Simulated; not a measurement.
## As (R-3m, 2 atoms in the cell): free strain along c against strain, fitted and tested on a withheld row

The database entry behind the starting cell differs from later determinations by our own check (old inner coordinate), so it need not match the best structure at ambient conditions.

System: As (R-3m, 2 atoms in the cell), 2 As in the cell. From the study “As (R-3m, 2 atoms in the cell) under biaxial strain in the (0001) plane, that of a and b”.

Method: DFT PBEsol, scalar-relativistic, plane waves, PAW; PAW set soft_1. Settings shared by all rows: cutoff 420 eV, 15×15×15 k-mesh. The PAW files were made for PBE; the program adapts parts of them to the functional of the run, but their partial waves stay those of PBE, an approximation that was not tested in this session. Only the zone centre was solved, so an instability at another wavevector cannot show here.

Stress is positive in compression; energies are extrapolated to zero smearing, and E0 is that at rest; the edges not held and the atoms are relaxed in each cell; all runs use 15×15×15 k points and Methfessel-Paxton smearing of 0.2 eV.

Computed values, one withheld:

```csv
strain (%),free strain along c (%)
-4,7.52
-3,4.92
-2,2.55
-1,1.06
0,0.00
1,-0.96
2,-1.86
3,-2.70
4,?
```

Choose a law, fit it, and give the withheld free strain along c (strain = 4 %).

**Law.** A free edge answers a strain in proportion at first, so a cubic holds the ratio and its change. In symbols, y = c0 + c1 x + c2 x² + c3 x³, both in %, with free strain along c in %.

**Fit.** Least squares on 8 rows gives c0 = -0.063506, c1 = -1.0218, c2 = 0.12165 and c3 = -0.024975.

```csv
strain (%),computed,fit,computed − fit
-4,7.52,7.568,-0.048
-3,4.92,4.771,0.149
-2,2.55,2.666,-0.116
-1,1.06,1.105,-0.045
0,0.00,-0.064,0.064
1,-0.96,-0.989,0.029
2,-1.86,-1.820,-0.040
3,-2.70,-2.708,0.008
```

At zero strain the ratio is −c1 = 1.02, the biaxial relaxation ratio of this plane.

**Prediction.** At strain = 4 % the law predicts -3.803 %. The computed value is -3.51 %, 0.293 above the prediction (7.7 % of it). The row lies beyond the fitted rows, so this is an extrapolation. The miss is 3.8 times the rms residual of the fit, 0.076.

Measured cost of this study's runs, whether or not they are used above (PBEsol, As, 2 atoms, k-mesh 15×15×15, cutoff 420 eV), all on 4 threads of Intel Xeon at 2.50GHz (Skylake/Cascade Lake), shared host:

| run | runs | wall time |
| --- | --- | --- |
| cell relaxation | 10 | 24 to 59 s each |
| DFPT phonons | 9 | 1.9 to 2.4 min each |

[Logs are printed without paths, hosts, clocks, repeated set-up lines and the standing remarks that a program may print on its own settings, such as how far it seeks lower states.]

[Hosts, paths, dates, database ids (printed as entryN), source tags and the programs' standing remarks are cut or masked in the printed files.]
